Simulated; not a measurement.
# Bands by layer and vacuum level of the (100) face of fcc Pd (6-atom slab), part 2 of 2

How far below the vacuum do the levels of the (100) face of fcc Pd (6-atom slab) lie, and where along the normal do they sit? Spin–orbit coupling is left out of the bands unless a step names it.

From the literature, measured:
- Relaxation, change of first interlayer spacing d12 relative to bulk spacing, clean surface after hydrogen desorption: 0.6 % (LEED I/V analysis; single crystal held above the hydrogen desorption temperature; 400 K; Measured hot at 400 K after hydrogen desorption; clean and hollow-H models fit almost equally well; no error bar given). “Effect of hydrogen on the atomic structure of Pd(001)”, 2004, arxiv:cond-mat/0411685.
- Core-level shift, Pd 3d5/2 surface component relative to bulk, towards lower binding energy: -0.4 eV (synchrotron XPS, photon energy 500 eV; clean sputtered and annealed Pd(100); from a two-component fit of overlapping peaks; overall resolution about 0.2 eV). “The pseudomorphic to bulk fcc phase transition of thin Ni films on Pd(100)”, 2004, arxiv:cond-mat/0401221.

DFT, PBEsol, plane-wave PAW, scalar-relativistic; PAW set soft_1.

So far, work function, upper face (eV): step 2 (relaxation) 5.22.

## 3. Bands by layer (continued)

The broadened DOS, unweighted empty DOS by E, zero at the Fermi level; read off at these points:

E (eV), broadened DOS, unweighted empty DOS (states/eV/cell) and a bar:
```
    -0.93       0.00 
    -0.72       0.01 
    -0.53       0.10 #
    -0.42       0.30 ##
    -0.23       1.57 #########
    -0.03       3.97 #######################
     0.17       5.19 ##############################
     0.28       4.82 ############################
     0.47       3.19 ##################
     0.68       1.98 ###########
     0.88       1.55 #########
     0.97       1.52 #########
     1.18       1.58 #########
     1.38       1.59 #########
     1.57       1.62 #########
     1.68       1.65 ##########
     1.88       1.64 #########
     2.08       1.62 #########
     2.27       1.71 ##########
     2.38       1.75 ##########
     2.58       1.68 ##########
     2.77       1.54 #########
     2.98       1.60 #########
     3.08       1.71 ##########
     3.27       1.87 ###########
     3.48       1.87 ###########
     3.67       1.78 ##########
     3.77       1.74 ##########
     3.98       1.63 #########
     4.17       1.50 #########
```

The spectra weight each projected shell by its atomic cross section (Dirac–Hartree–Slater) and angular factor, for unpolarised light with the analyser at 45° from the beam. Broadening, on top of any smearing of the DOS itself: a Gaussian of 0.15 eV and a Lorentzian of 0.1 eV plus 0.05 times the binding energy (full widths), Fermi edge at 300 K. Each atom is damped by exp[−depth/(λ cos θ)], θ = 0° from the normal, λ from the universal curve. Curves are cut 10 eV under the photon energy, above any shell that the free atom's threshold puts out of reach, or at the lower edge of the window: 8.8 eV at 21.2 eV, 8.8 eV at 40.8 eV, 8.8 eV at 400 eV, 8.8 eV at 1486.7 eV and 8.8 eV at 9251.7 eV. A star in tables and legends marks shells that hold the states left over by the projection (6.4 % of the filled ones), a stand-in for orbitals that the files don't project on. Dipole terms alone, which is rough above 3 keV; no background, satellites or final-state effects.

How the area divides among the shells (%):

```csv
shell,21.2 eV,40.8 eV,400 eV,1486.7 eV,9251.7 eV
Pd 4d,99.9,100.0,99.9,99.7,98.5
```

Cross sections used, in Mb an electron:

```csv
shell,21.2 eV,40.8 eV,400 eV,1486.7 eV,9251.7 eV
Pd 4d,2.7,3.1,0.031,0.0016,3.6e-6
```

Regions along c: top from 13.3 to 20.1 Å, middle from 9.4 to 13.3 Å.

States with weight above 0.08 nearest the zero at (½,0) of the zone, within the window kept, -7.0 to 2.4 eV (levels that the program groups as degenerate share a row):

```csv
E (eV),"weight, total","weight, top","weight, middle"
-3.61,2.00,0.67,0.67
-2.50,2.00,0.63,0.74
-1.21,2.00,0.85,0.30
-1.06,2.00,0.49,1.03
-0.49,2.00,0.92,0.15
-0.13,2.00,0.60,0.80
-0.11,2.00,0.61,0.78
0.26,2.00,0.01,1.97
0.26,2.00,0.98,0.03
0.61,2.00,1.00,0.00
```

States with weight above 0.08 nearest the zero at Γ of the zone, within the window kept, -7.0 to 2.4 eV (levels that the program groups as degenerate share a row):

```csv
E (eV),"weight, total","weight, top","weight, middle"
-1.20,1.00,0.41,0.17
-1.02,1.00,0.41,0.19
-0.91,2.00,0.57,0.85
-0.68,1.00,0.32,0.35
-0.36,1.00,0.21,0.59
-0.19,2.00,0.93,0.15
-0.06,1.00,0.48,0.04
0.00,1.00,0.39,0.22
0.20,2.00,0.61,0.79
0.25,1.00,0.36,0.27
```

States with weight above 0.08 nearest the zero at (0,½) of the zone, within the window kept, -7.0 to 2.4 eV (levels that the program groups as degenerate share a row):

```csv
E (eV),"weight, total","weight, top","weight, middle"
-2.44,2.00,0.80,0.39
-1.84,2.00,0.69,0.62
-1.48,2.00,0.80,0.40
-0.93,2.00,0.51,0.98
-0.36,2.00,0.63,0.73
-0.33,2.00,0.90,0.21
-0.04,2.00,0.66,0.69
1.43,2.00,0.57,0.86
2.09,2.00,0.78,0.44
2.28,2.00,0.68,0.64
```

States with weight above 0.08 nearest the zero at (½,½) of the zone, within the window kept, -7.0 to 2.4 eV (levels that the program groups as degenerate share a row):

```csv
E (eV),"weight, total","weight, top","weight, middle"
-2.44,2.00,0.80,0.39
-1.84,2.00,0.69,0.62
-1.48,2.00,0.80,0.40
-0.93,2.00,0.51,0.98
-0.36,2.00,0.63,0.73
-0.33,2.00,0.90,0.21
-0.04,2.00,0.66,0.69
1.43,2.00,0.57,0.86
2.09,2.00,0.78,0.44
2.28,2.00,0.68,0.64
```

The largest force component on a free atom is 0.004 eV/Å, so the atoms are at rest for these settings too. At the Fermi level the DOS is 13.22 states/eV a cell, and on the broadened curves Pd 4d holds 95 % of the total there.

## 4. Z+1 stand-in on atom 1

System of this step: AgPd23. The cell holds 24 atoms: 1 Ag and 23 Pd. Cell: a = 5.506 Å, b = 7.786 Å, c = 22.733 Å, α = 90.0°, β = 90.0°, γ = 135.0°. It derives from Pd. Regions: L1, 4 atoms (1 Ag and 3 Pd); L2, 4 atoms (4 Pd); L3, 4 atoms (4 Pd); mid, 4 atoms (4 Pd); rest, 8 atoms (8 Pd). Vacuum lies along c.

An atom with a screened core hole acts much like the next element, so total energies with that element on different sites give core-level shifts. The cell is repeated 2×2×1 to part the stand-in from its images.

The input, input.yaml:

```yaml
crystal:
  lattice:
    - [5.5055333984, 0.0, 0.0]
    - [-5.5055333984, 5.5055333984, 0.0]
    - [0.0, 0.0, 22.7325]
  atoms:
    - { symbol: Ag, position: [0.5, 0.5, 0.7103971339] }
    - { symbol: Pd, position: [0.5, 1.0, 0.7103971339] }
    - { symbol: Pd, position: [1.0, 0.5, 0.7103971339] }
    - { symbol: Pd, position: [1.0, 1.0, 0.7103971339] }
    - { symbol: Pd, position: [0.5, 0.25, 0.6270797502] }
    - { symbol: Pd, position: [0.5, 0.75, 0.6270797502] }
    - { symbol: Pd, position: [1.0, 0.25, 0.6270797502] }
    - { symbol: Pd, position: [1.0, 0.75, 0.6270797502] }
    - { symbol: Pd, position: [0.5, 0.5, 0.542813153] }
    - { symbol: Pd, position: [0.5, 1.0, 0.542813153] }
    - { symbol: Pd, position: [1.0, 0.5, 0.542813153] }
    - { symbol: Pd, position: [1.0, 1.0, 0.542813153] }
    - { symbol: Pd, position: [0.5, 0.25, 0.457186847] }
    - { symbol: Pd, position: [0.5, 0.75, 0.457186847] }
    - { symbol: Pd, position: [1.0, 0.25, 0.457186847] }
    - { symbol: Pd, position: [1.0, 0.75, 0.457186847] }
    - { symbol: Pd, position: [0.5, 0.5, 0.3729202498] }
    - { symbol: Pd, position: [0.5, 1.0, 0.3729202498] }
    - { symbol: Pd, position: [1.0, 0.5, 0.3729202498] }
    - { symbol: Pd, position: [1.0, 1.0, 0.3729202498] }
    - { symbol: Pd, position: [0.5, 0.25, 0.2896028661] }
    - { symbol: Pd, position: [0.5, 0.75, 0.2896028661] }
    - { symbol: Pd, position: [1.0, 0.25, 0.2896028661] }
    - { symbol: Pd, position: [1.0, 0.75, 0.2896028661] }
kpoints:
  mp_grid: { grid: [10, 10, 1] }
scf:
  occupations: { method: fermi_dirac, width: 0.05 }
  n_extra_bands: 10
hamiltonian:
  xc: pbesol
  pseudopotentials: { kind: paw, paw: { folder: soft_1 }, xc_functional: pbe }
output:
  forces: true
  write_potential: true
  volumetric_format: []
efield:
  axis: 3
  dipole_correction: true
```

Launch:

```bash
$ dft run input.yaml --threads 8 --pin off --max-ram 22528MiB --backend cpu --events-out ev --progress --plain --runs-dir out
```

It took 92 s on 8 threads of Arm Neoverse V2, shared host; peak memory 7 GiB; 12 min of CPU time.

This step gave:

| Quantity | Value |
| --- | --- |
| free energy | -166369.6326 eV |
| energy at zero smearing | -166369.4158 eV |
| smearing term TS | 0.4336 eV |
| Fermi energy | 7.516 eV |
| symmetry operations | 8 |

## 5. Z+1 stand-in on atom 5

System of this step: AgPd23. The cell holds 24 atoms: 23 Pd and 1 Ag. Cell: a = 5.506 Å, b = 7.786 Å, c = 22.733 Å, α = 90.0°, β = 90.0°, γ = 135.0°. It derives from Pd. Regions: L1, 4 atoms (4 Pd); L2, 4 atoms (1 Ag and 3 Pd); L3, 4 atoms (4 Pd); mid, 4 atoms (4 Pd); rest, 8 atoms (8 Pd). Vacuum lies along c.

The same swap on atom 5.

input.yaml: that of step 4 with these lines changed.

```diff
@@ -6,3 +6,3 @@
   atoms:
-    - { symbol: Ag, position: [0.5, 0.5, 0.7103971339] }
+    - { symbol: Pd, position: [0.5, 0.5, 0.7103971339] }
     - { symbol: Pd, position: [0.5, 1.0, 0.7103971339] }
@@ -10,3 +10,3 @@
     - { symbol: Pd, position: [1.0, 1.0, 0.7103971339] }
-    - { symbol: Pd, position: [0.5, 0.25, 0.6270797502] }
+    - { symbol: Ag, position: [0.5, 0.25, 0.6270797502] }
     - { symbol: Pd, position: [0.5, 0.75, 0.6270797502] }
```

Run time: 89 s. Hardware: 8 threads; peak memory 7 GiB; 12 min of CPU time.

Numbers from this step:

```
free energy             : -166369.3387 eV
energy at zero smearing : -166369.1310 eV
smearing term TS        : 0.4154 eV
Fermi energy            : 7.480 eV
```

## 6. Z+1 stand-in on atom 9

System of this step: AgPd23. The cell holds 24 atoms: 23 Pd and 1 Ag. Its edges and angles: a = 5.506 Å, b = 7.786 Å, c = 22.733 Å, α = 90.0°, β = 90.0°, γ = 135.0°. It derives from Pd. Regions: L1, 4 atoms (4 Pd); L2, 4 atoms (4 Pd); L3, 4 atoms (1 Ag and 3 Pd); mid, 4 atoms (4 Pd); rest, 8 atoms (8 Pd). Vacuum lies along c.

The same swap on atom 9.

input.yaml: that of step 5 with these lines changed.

```diff
@@ -10,3 +10,3 @@
     - { symbol: Pd, position: [1.0, 1.0, 0.7103971339] }
-    - { symbol: Ag, position: [0.5, 0.25, 0.6270797502] }
+    - { symbol: Pd, position: [0.5, 0.25, 0.6270797502] }
     - { symbol: Pd, position: [0.5, 0.75, 0.6270797502] }
@@ -14,3 +14,3 @@
     - { symbol: Pd, position: [1.0, 0.75, 0.6270797502] }
-    - { symbol: Pd, position: [0.5, 0.5, 0.542813153] }
+    - { symbol: Ag, position: [0.5, 0.5, 0.542813153] }
     - { symbol: Pd, position: [0.5, 1.0, 0.542813153] }
```

It took 92 s on 8 threads; peak memory 7 GiB; 12 min of CPU time.

Numbers from this step:

| Item | Value |
| --- | --- |
| free energy | -166369.3196 eV |
| energy at zero smearing | -166369.1094 eV |
| smearing term TS | 0.4204 eV |
| Fermi energy | 7.479 eV |

## 7. Z+1 stand-in on atom 13

System of this step: AgPd23. The cell holds 24 atoms: 23 Pd and 1 Ag. Its edges and angles: a = 5.506 Å, b = 7.786 Å, c = 22.733 Å, α = 90.0°, β = 90.0°, γ = 135.0°. It derives from Pd. Regions: L1, 4 atoms (4 Pd); L2, 4 atoms (4 Pd); L3, 4 atoms (4 Pd); mid, 4 atoms (1 Ag and 3 Pd); rest, 8 atoms (8 Pd). Vacuum lies along c.

The same swap on atom 13.

input.yaml: that of step 6 with these lines changed.

```diff
@@ -14,3 +14,3 @@
     - { symbol: Pd, position: [1.0, 0.75, 0.6270797502] }
-    - { symbol: Ag, position: [0.5, 0.5, 0.542813153] }
+    - { symbol: Pd, position: [0.5, 0.5, 0.542813153] }
     - { symbol: Pd, position: [0.5, 1.0, 0.542813153] }
@@ -18,3 +18,3 @@
     - { symbol: Pd, position: [1.0, 1.0, 0.542813153] }
-    - { symbol: Pd, position: [0.5, 0.25, 0.457186847] }
+    - { symbol: Ag, position: [0.5, 0.25, 0.457186847] }
     - { symbol: Pd, position: [0.5, 0.75, 0.457186847] }
```

Wall time 91 s (8 threads); peak memory 7 GiB; 12 min of CPU time.

## 8. Shifts from the Z+1 runs

An atom with a screened core hole acts like the next element, so the difference of two such total energies is the shift between the two sites; positive is more bound. Shifts count from the last listed atom of each element.

```csv
atom,region,replaced by,shell meant,free energy (eV),shift (eV)
Pd1,layer 1,Ag,3d,-166369.633,-0.31
Pd5,layer 2,Ag,3d,-166369.339,-0.02
Pd9,layer 3,Ag,3d,-166369.320,-0.00
Pd13,middle,Ag,3d,-166369.320,+0.00
```

The stand-in's nearest image is 5.5 Å away. The method gives no absolute levels and the same shift for every shell of an atom. Sites with equal energies can be equivalent by symmetry.

## 9. What came out

```json
{
  "work function": "5.23 eV",
  "states held at the top": "-0.06 eV at Γ (48 % on each face); 0.26 eV at (½,0) (49 % on each face); 0.61 eV at (½,0) (50 % on each face)",
  "Pd 4d centre of the filled part above −10 eV, from the plotted curve, layer 1": "-2.08 eV",
  "Pd 4d centre of the filled part above −10 eV, from the plotted curve, layer 3": "-2.68 eV",
  "Pd 4d centre of the filled part above −10 eV, from the plotted curve, middle": "-2.68 eV",
  "Pd core shifts among the listed atoms, from the last listed one": "-0.31 to +0.00 eV"
}
```

What this shows: The Fermi level of the (100) face of fcc Pd (6-atom slab) lies 5.23 eV below the vacuum. 3 levels of weight over 0.3 between −3.0 and 2.4 eV at the labelled points keep to the outer layers (over 36 % in the top region, under 6 % in the middle), as surface states do (in so thin a slab a quantum-well level with a node in the middle can look the same); of these the nearest to the zero is at -0.06 eV (Γ). Core shifts by the Z+1 route: Pd -0.31 to +0.00 eV. Among the sites run, the most bound Pd 3d level is that of Pd13 (middle), tied with Pd9, bonded to 12 Pd; the least bound, 0.31 eV shallower, that of Pd1 (layer 1), bonded to 8 Pd. No difference from the measured values is worked out, since they weren't matched one to one with these outputs. Small or evenly spaced maxima in the DOS and spectra can be ripples of the k-mesh or the slab's few quantum-well levels. Spin–orbit coupling is left out, which matters for the heavy atoms here. The slab's own atoms span 9.6 Å, so bulk bands appear as a few quantum-well levels, and states of the two faces can mix. The program warns of density or levels in the vacuum in some of these runs, so vacuum levels and energy differences can be a little off.

[Logs are printed without paths, hosts, clocks, repeated set-up lines and the standing remarks that a program may print on its own settings, such as how far it seeks lower states.]

[Hosts, paths, dates, database ids (printed as entryN), source tags and the programs' standing remarks are cut or masked in the printed files.]

[Maps of the electrostatic potential energy from the program leave out the sawtooth potential of an applied field or a dipole correction, so their vacuum need not be flat; work functions include it.]
